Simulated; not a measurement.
# Bands by layer and vacuum level of bilayer H-MoS2

Wanted: the bands by layer, the work function or ionisation potential, and valence spectra of bilayer H-MoS2.

From the literature, measured:
- Band energy, shift of valence band maximum towards Fermi level from monolayer to bilayer: 0.15 eV (spatially resolved valence-band photoemission (XPEEM); APCVD-grown islands on graphite; 20 K; Difference between two island locations on HOPG, from angle-integrated spectra relative to Fermi level; measurement temperature not shown in the passage). “Inter-Layer Coupling Induced Valence Band Edge Shift in Mono- to Few-Layer MoS2”, 2017, pmc:5233980.
- Band energy, splitting of the two upper valence bands at Gamma (interlayer coupling of S pz): 720 meV (static ARPES, 80 eV photons; epitaxial bilayer on Ag(111); 70 K; Bilayer supported on metallic Ag(111), not freestanding). “Momentum-resolved linear dichroism in bilayer MoS2”, 2019, arxiv:1910.01848.
- Band energy, upper valence subband at Gamma (VB maximum), binding energy against Fermi level (approximate): 1.3 eV (ARPES; MBE-grown, nominal 1.4 ML, bilayer growth on graphene/Ir(111); 20 K; Mixed-thickness sample (1.4 ML total coverage); relative to the substrate-dependent Fermi level). “Narrow photoluminescence peak of epitaxial MoS2 on graphene/Ir(111)”, 2018, arxiv:1809.01886.

Main program and level: unnamed code; DFT, PBE, plane-wave PAW, default files, scalar-relativistic.

Most raw output is cut from this account.

The database entry behind the starting cell differs from later determinations by our own check (about 0.3 % long), so it need not match the best structure at ambient conditions.

## 1. Set-up

Symmetry: P6_3/mmc, No. 194, hexagonal system. Conventional cell: a = 3.169 Å, b = 3.169 Å, c = 12.324 Å, α = 90.00°, β = 90.00°, γ = 120.00°. Nearest to Mo lie 6 S at 2.41 Å. S has 3 Mo at 2.41 Å nearest. Farther neighbours and most contacts between anions are not listed.

As a file:

```cif
data_structure
_symmetry_space_group_name_H-M 'P6_3/mmc'
_symmetry_Int_Tables_number 194
_cell_length_a 3.1690
_cell_length_b 3.1690
_cell_length_c 12.3240
_cell_angle_alpha 90.000
_cell_angle_beta 90.000
_cell_angle_gamma 120.000
_cell_volume 107.18
loop_
_atom_site_label
_atom_site_type_symbol
_atom_site_symmetry_multiplicity
_atom_site_Wyckoff_symbol
_atom_site_fract_x
_atom_site_fract_y
_atom_site_fract_z
_atom_site_occupancy
Mo1 Mo 2 c 0.66667 0.33333 0.75000 1
S1 S 4 f 0.66667 0.33333 0.37700 1
```

## 2. The crystal that the slab is cut from

The crystal itself, as given and without relaxation, is the reference for what the surface changes.

input.yaml

```yaml
crystal:
  lattice:
    - [3.169, 0.0, 0.0]
    - [-1.5845, 2.7444345046, 0.0]
    - [0.0, 0.0, 12.324]
  atoms:
    - { symbol: Mo, position: [0.6666666667, 0.3333333333, 0.75] }
    - { symbol: Mo, position: [0.3333333333, 0.6666666667, 0.25] }
    - { symbol: S, position: [0.6666666667, 0.3333333333, 0.377] }
    - { symbol: S, position: [0.3333333333, 0.6666666667, 0.877] }
    - { symbol: S, position: [0.6666666667, 0.3333333333, 0.123] }
    - { symbol: S, position: [0.3333333333, 0.6666666667, 0.623] }
kpoints:
  mp_grid: { grid: [12, 12, 4] }
scf:
  occupations: { method: fermi_dirac, width: 0.02 }
  n_extra_bands: 12
hamiltonian:
  xc: pbe
  pseudopotentials: { kind: paw }
output:
  forces: true
  stress: true
  efg: { contact_densities: true }
  dos:
    projected: true
    de: 0.05
    e_range: [-30, 12]
    nscf_kmesh: { grid: [18, 18, 4] }
```

Launch:

```console
> dft run input.yaml --threads 2 --pin off --max-ram 4096MiB --backend cpu --events-out ev --progress --plain --runs-dir out
```

Run time: 23 s. Hardware: 2 threads of Intel Xeon Platinum 8175M at 2.50GHz (Skylake/Cascade Lake), shared host; peak memory 0.58 GiB; 45 s of CPU time.

Numbers from this step:

* free energy: -13525.5412 eV
* Fermi energy: 11.32 eV
* symmetry operations: 24
* pressure: 1.988 GPa
* gap on the k-mesh: 0.8845 eV
* zero of energy: valence-band maximum
* share of occupied states in no projected shell: 0.0107 of the occupied states in the window

Maxima picked by a test of local sharpness, so broad peaks and shoulders can be missing; peaks within 0.45 eV of a curve's cut are left out. Valence peaks, by row:

```
photon energy (eV)  binding energy (eV)  height (% of the maximum within 13 eV)  main shell  its share (%)
                60                12.93                                   52.83        S 3s           81.5
                60                5.776                                   70.36        S 3p          59.27
                60                3.776                                      93        S 3p          55.89
                60                2.526                                     100        S 3p          62.96
                60                1.376                                   92.82       Mo 4d          62.84
               250                12.93                                   53.16        S 3s          80.04
               250                5.776                                   70.79        S 3p          55.33
               250                3.776                                   94.07        S 3p          51.89
               250                2.576                                     100        S 3p           58.2
               250                1.376                                   97.33       Mo 4d          66.59
              1487                12.93                                   95.29        S 3s          86.81
              1487                5.776                                   62.68       Mo 4d          57.16
              1487                3.776                                   85.17       Mo 4d          60.55
              1487                2.576                                   86.18       Mo 4d          54.98
              1487                1.376                                     100       Mo 4d          79.04
              5415                12.98                                     100        S 3s          94.01
              5415                5.776                                   26.51       Mo 4d          46.97
              5415                4.426                                   35.61       Mo 4d          38.32
              5415                3.826                                   35.14       Mo 4d          50.43
              5415                2.576                                    35.1       Mo 4d           46.9
              5415                1.376                                   38.08       Mo 4d          72.12
```

The spectra weight each projected shell by its atomic cross section (Dirac–Hartree–Slater) and angular factor, for unpolarised light with the analyser at 54.7° from the beam. Broadening, on top of any smearing of the DOS itself: a Gaussian of 0.3 eV and a Lorentzian of 0.1 eV plus 0.08 times the binding energy (full widths), Fermi edge at 77 K. Curves are cut 10 eV under the photon energy, above any shell that the free atom's threshold puts out of reach, or at the lower edge of the window: 16.4 eV at 60 eV, 16.4 eV at 250 eV, 16.4 eV at 1486.7 eV and 16.4 eV at 5414.7 eV. Dipole terms alone, which is rough above 3 keV; no background, satellites or final-state effects.

Share of each shell in the spectrum's area (%), by photon energy:

```
shell  60 eV  250 eV  1486.7 eV  5414.7 eV
Mo 5s    0.3     0.4        1.1        3.7
Mo 4d   35.3    38.8       43.2       23.5
 S 3s   19.6    19.2       34.0       60.5
 S 3p   44.8    41.6       21.5       12.0
```

## 3. Relaxation

System of this step: MoS2. The cell holds 6 atoms: 4 S and 2 Mo. Cell: a = 3.169 Å, b = 3.169 Å, c = 24.292 Å, α = 90.0°, β = 90.0°, γ = 120.0°. It derives from MoS2. How the cell was made: sheets cut from a layered crystal; 2 sheets. Regions: L1, 1 atom (1 S); L2, 1 atom (1 Mo); L3, 1 atom (1 S); rest, 3 atoms (2 S and 1 Mo). Vacuum lies along c.

Levels and vacuum steps follow bond lengths, so the atoms are relaxed first. A dispersion term is on, which sets the spacing of the sheets.

input.yaml

```yaml
crystal:
  lattice:
    - [3.169, 0.0, 0.0]
    - [-1.5845, 2.744434505, 0.0]
    - [0.0, 0.0, 24.292296]
  atoms:
    - { symbol: S, position: [0.333333333, 0.666666667, 0.691260143] }
    - { symbol: Mo, position: [0.666666667, 0.333333333, 0.626830333] }
    - { symbol: S, position: [0.333333333, 0.666666667, 0.562400524] }
    - { symbol: S, position: [0.666666667, 0.333333333, 0.437599476] }
    - { symbol: Mo, position: [0.333333333, 0.666666667, 0.373169667] }
    - { symbol: S, position: [0.666666667, 0.333333333, 0.308739857] }
kpoints:
  mp_grid: { grid: [12, 12, 1] }
scf:
  occupations: { method: fermi_dirac, width: 0.02 }
  n_extra_bands: 8
hamiltonian:
  xc: pbe
  pseudopotentials: { kind: paw }
  dispersion: d3bj
output:
  forces: true
  write_potential: true
  volumetric_format: []
relax:
  f_tol: 0.03
  max_steps: 45
  cell: { fix: [c, alpha, beta] }
```

Elapsed: 37 s, on 2 threads; peak memory 0.6 GiB; 71 s of CPU time.

Relaxation path:

```
step  energy less that of the first step (eV)  largest force component (eV/Å)  pressure (GPa)  volume (Å³)
   1                                   0.0000                          0.0646           -0.76       211.27
   2                                   0.0213                          0.2875            0.43       206.39
   3                                  -0.0083                          0.0514           -0.24       209.26
   4                                  -0.0078                          0.1360            0.18       209.14
   5                                  -0.0089                          0.0125           -0.04       208.98
  6*                                  -0.0087                          0.0125           -0.04       208.98
```

Relaxation steps marked * repeat the geometry before them on a plane-wave basis chosen anew for their cell, so energy and pressure can jump there. Relaxation steps 2, 4 were tried and not accepted.

Forces are held to the 12 operations that the run works with; a distortion that breaks them can't arise in this run.

```
cell as run  before  after  change
      a (Å)   3.169  3.152  -0.5 %
      b (Å)   3.169  3.152  -0.5 %
```

The atoms that moved most (Å, along periodic axes as changes of fractional coordinates times the final cell, across vacuum about the mean position):

```
atom     dx     dy      dz  length
  S4  0.000  0.000   0.043   0.043
  S3  0.000  0.000  -0.043   0.043
 Mo2  0.000  0.000  -0.042   0.042
 Mo5  0.000  0.000   0.042   0.042
  S6  0.000  0.000   0.038   0.038
  S1  0.000  0.000  -0.038   0.038
```

The relaxed structure:

```xyz
6
Lattice="3.1517 0.0000 0.0000 -1.5759 2.7295 0.0000 0.0000 0.0000 24.2923" Properties=species:S:1:pos:R:3
S     0.0000    1.8197   16.7538
Mo    1.5759    0.9098   15.1855
S     0.0000    1.8197   13.6193
S     1.5759    0.9098   10.6730
Mo    0.0000    1.8197    9.1068
S     1.5759    0.9098    7.5385
```

Numbers from this step:

| Quantity | Value |
| --- | --- |
| free energy | -13527.8029 eV |
| Fermi energy | 3.436 eV |
| symmetry operations | 12 |
| pressure | -0.03832 GPa |
| gap on the k-mesh | 1.228 eV |
| ionisation potential, upper face | 5.438 eV |
| upper vacuum level less the lowest empty level (Kohn–Sham affinity) | 4.211 eV |
| ionisation potential, lower face | 5.438 eV |

The relaxation ends with a largest force component of 0.013 eV/Å.

## 4. Layer-resolved bands, DOS and potential

This is the main run. States are solved along the surface zone's path and weighed by where they lie along the normal, since photoemission sees the top layers.

input.yaml

```yaml
crystal:
  lattice:
    - [3.1517324507, 0.0, 0.0]
    - [-1.5758662253, 2.7294803682, 0.0]
    - [0.0, 0.0, 24.292296]
  atoms:
    - { symbol: S, position: [0.3333333333, 0.6666666667, 0.6896766766] }
    - { symbol: Mo, position: [0.6666666667, 0.3333333333, 0.6251161023] }
    - { symbol: S, position: [0.3333333333, 0.6666666667, 0.5606439289] }
    - { symbol: S, position: [0.6666666667, 0.3333333333, 0.4393560711] }
    - { symbol: Mo, position: [0.3333333333, 0.6666666667, 0.3748838977] }
    - { symbol: S, position: [0.6666666667, 0.3333333333, 0.3103233234] }
kpoints:
  mp_grid: { grid: [12, 12, 1] }
scf:
  occupations: { method: fermi_dirac, width: 0.02 }
  n_extra_bands: 8
hamiltonian:
  xc: pbe
  pseudopotentials: { kind: paw }
output:
  forces: true
  write_potential: true
  volumetric_format: []
  efg: { contact_densities: true }
  dos:
    projected: true
    de: 0.05
    e_range: [-30, 12]
    method: { smearing: { sigma: 0.12, scheme: gaussian } }
  eigenstates:
    kpoints:
      - [0.33333333, 0.33333333, 0.0]
      - [0.31666667, 0.31666667, 0.0]
      - [0.3, 0.3, 0.0]
      - [0.28333333, 0.28333333, 0.0]
      - [0.26666667, 0.26666667, 0.0]
      - [0.25, 0.25, 0.0]
      # [... 40 more points ...]
      - [0.36666667, 0.26666667, 0.0]
      - [0.35, 0.3, 0.0]
    e_range: [-8.0, 6.0]
    unfold:
      supercell_matrix: [[1, 0, 0], [0, 1, 0], [0, 0, 1]]
      layers:
        axis: 3
        edges: [0.144079, 0.405385, 0.451678, 0.548322, 0.594615, 0.855921]
```

The job ended after 15 s (2 threads; peak memory 0.63 GiB; 30 s of CPU time).

This step gave:

* free energy: -13525.5517 eV
* share of occupied states in no projected shell: 0.0109 of the occupied states in the window

A(k,E), total over k along the path and E. Zero: valence-band maximum.

Values in eV⁻¹, 12 rows by 16 columns, each cell a mean:
```
1.4 2.6 4.1 4.3 5.7 5.7 4.3 4.9 6.1 4.5 4.1 4.2 3.7 3.2 1.8 1.3
2.2 1.2 1.4 1.7 1.1 0.3 0.2 0.2 0.4 1.1 0.8 0.4 0.3 0.3 1.1 2.2
0.2 0.1 0.1 0.2 0.1 0.2 0.5 0.3 0.2 0.1 0.1 0.1 0.1 0.1 0.1 0.2
2.2 0.8 0.2 0.2 0.8 1.6 1.5 1.6 1.3 0.2 0.1 0.2 0.2 0.5 1.5 2.2
0.3 1.7 2.5 3.6 3.4 2.0 1.1 1.6 2.4 2.8 2.1 3.5 4.1 2.2 1.0 0.3
0.4 1.6 2.4 1.8 1.2 3.1 5.4 4.3 2.3 3.6 4.6 2.4 1.5 2.7 1.0 0.3
2.4 1.2 2.0 2.1 4.2 4.5 5.0 4.5 4.4 3.0 1.2 1.4 1.6 2.0 2.7 2.4
2.9 4.1 2.5 2.8 3.4 3.1 1.3 2.3 3.5 1.7 2.0 2.4 2.4 2.3 3.4 3.1
4.0 2.9 3.3 4.0 1.6 0.2 0.1 0.1 0.7 3.4 3.4 2.2 2.0 2.1 2.3 3.8
2.5 1.8 2.5 1.4 1.1 0.3 0.1 0.2 0.7 1.3 1.8 2.6 2.7 2.1 1.0 2.5
2.4 3.1 1.8 1.2 1.3 1.7 1.3 1.5 1.6 1.3 1.9 2.1 1.7 2.6 4.0 2.5
0.2 0.1 0.1 0.1 0.1 0.5 1.0 0.8 0.2 0.1 0.1 0.5 1.1 0.6 0.2 0.2
```
Columns: k along the path (Å⁻¹) from 0 to 3.14; rows upwards: E (eV) from -7.10 to 2.36.

A(k,E), top over k along the path and E. Zero: valence-band maximum.

Ten even steps from '_' (0.02 eV⁻¹) to '@' (3.42 eV⁻¹), each cell a mean:
```
::::::==****++++**%%@@######@@@@##++::::--======----......::
__..----::--====++--..________::====++****++==========--..__
==--....::::::::..________________....________________..====
____________________________________________________________
____________________________________________________________
______________________......________________________________
==::______________....______....______________________..--==
__::==--..____..--::::::::::::::--..__________..::--==--..__
______::--==++++::::::..____::::::----::--++**++::__________
________::--::......::==++==::....::--++++--....::__________
____..::..__....__..==++++++==--..--++--::::......--....____
--::..____------++**--......::==##--____....::::::::--::----
______..::____..----++@@@@@@**--..::--::____________....____
------==::..::--::====......====::..__::----::::::....------
::--==----------==::__________..==--..______......::::::--::
--==------==++--..________________--====::::::::::::::::----
::______..::..______________________..::--::::::::::......::
::::__::::....::..________________....__..::::::....____..::
..::++==--::::....::....____..::....::::..__....::::==++--..
::::..__________....................__..::::......::::..::::
____________________..........______________..::..__________
____________________________________________________________
```
Columns: k along the path (Å⁻¹) from 0 to 3.14; rows upwards: E (eV) from -7.10 to 2.36.

A(k,E), middle over k along the path and E. Zero: valence-band maximum.

Ten even steps from '0' (0.01 eV⁻¹) to '9' (0.92 eV⁻¹), each cell a mean:
```
433223346897779973211211110134
001211233310000244453100011000
000122231000000001100000000000
000000000000000000000000000000
000000000000000000000000000000
000000000024442000000000000000
100000001431012410000000000011
001100024211111142000001222100
000012673220002233322466200000
000157533323332344544211310000
014630100013232113676443464310
885102212221111121013567677688
111120012236664211110000003211
444432232330002321011111123644
555432333100000133210001112365
678877630000000003443332222345
210013100000000000243223333322
420120111000000001114532210024
135433332211011222321134444431
221100013321112342122211133222
000000000134443100000122210000
000000000000000000000000000000
```
Columns: k along the path (Å⁻¹) from 0 to 3.14; rows upwards: E (eV) from -7.10 to 2.36.

Peaks of A(k,E) at the labelled points: for each region the eleven nearest the zero at most, each over 6 % of that point's highest, and the highest may be left out; weight and spread sum the levels within three half widths or 0.3 eV, so near peaks share levels. Peaks of the spectral function, the first 40 of 71 rows:

```
point  weight on  E (eV)  A (1/eV)  weight near the peak  rms spread of levels (eV)
    K      total   -4.68     5.294                     2                      0.076
    K      total   -4.54      5.31                     2                      0.076
    K      total    -4.1     8.293                     2                          0
    K      total   -3.42     8.187                     2                          0
    K      total   -2.64     8.022                     2                          0
    K      total    -0.5     5.888                     2                      0.048
    K      total     1.3     8.016                     2                          0
    K      total    2.24     4.202                     1                          0
    K        top   -4.68     1.683                 0.626                      0.076
    K        top   -4.54     1.632                 0.626                      0.076
    K        top    -4.1     2.841                 0.689                          0
    K        top   -3.42     2.542                  0.62                          0
    K        top   -2.64      2.41                   0.6                          0
    K        top   -0.48     2.565                 0.873                      0.048
    K        top     1.3     3.451                 0.862                          0
    K        top    2.24      1.46                 0.344                          0
    K     middle   -5.18     0.927                 0.228                          0
    K     middle   -4.68     0.475                 0.159                      0.076
    K     middle   -4.54     0.437                 0.159                      0.076
    K     middle    -4.1       1.7                 0.421                          0
    K     middle   -3.42     0.882                 0.211                          0
    K     middle   -2.64     1.781                 0.448                          0
    K     middle   -0.52     0.253                 0.078                      0.047
    K     middle    2.24     0.824                 0.203                          0
    Γ      total    -6.5     4.038                     1                          0
    Γ      total   -5.92     4.079                     1                          0
    Γ      total   -3.06     16.77                     5                      0.063
    Γ      total   -1.92     16.26                     5                      0.064
    Γ      total   -0.74     4.141                     1                          0
    Γ      total       0     4.097                     1                          0
    Γ      total    2.36     17.35                     8                      0.126
    Γ        top    -6.5     1.342                 0.331                          0
    Γ        top   -5.92     1.621                 0.399                          0
    Γ        top   -3.06     6.674                 1.895                      0.056
    Γ        top   -1.92     5.758                 1.776                      0.064
    Γ        top   -0.74     1.615                 0.393                          0
    Γ        top       0     1.076                 0.259                          0
    Γ        top    2.36     5.628                 2.655                      0.123
    Γ     middle    -6.5     0.888                 0.223                          0
    Γ     middle   -5.92     0.456                  0.11                          0
```

(Part 1 of 3 ends here.)

[Logs are printed without paths, hosts, clocks, repeated set-up lines and the standing remarks that a program may print on its own settings, such as how far it seeks lower states.]

[Hosts, paths, dates, database ids (printed as entryN), source tags and the programs' standing remarks are cut or masked in the printed files.]

[Maps of the electrostatic potential energy from the program leave out the sawtooth potential of an applied field or a dipole correction, so their vacuum need not be flat; work functions include it.]
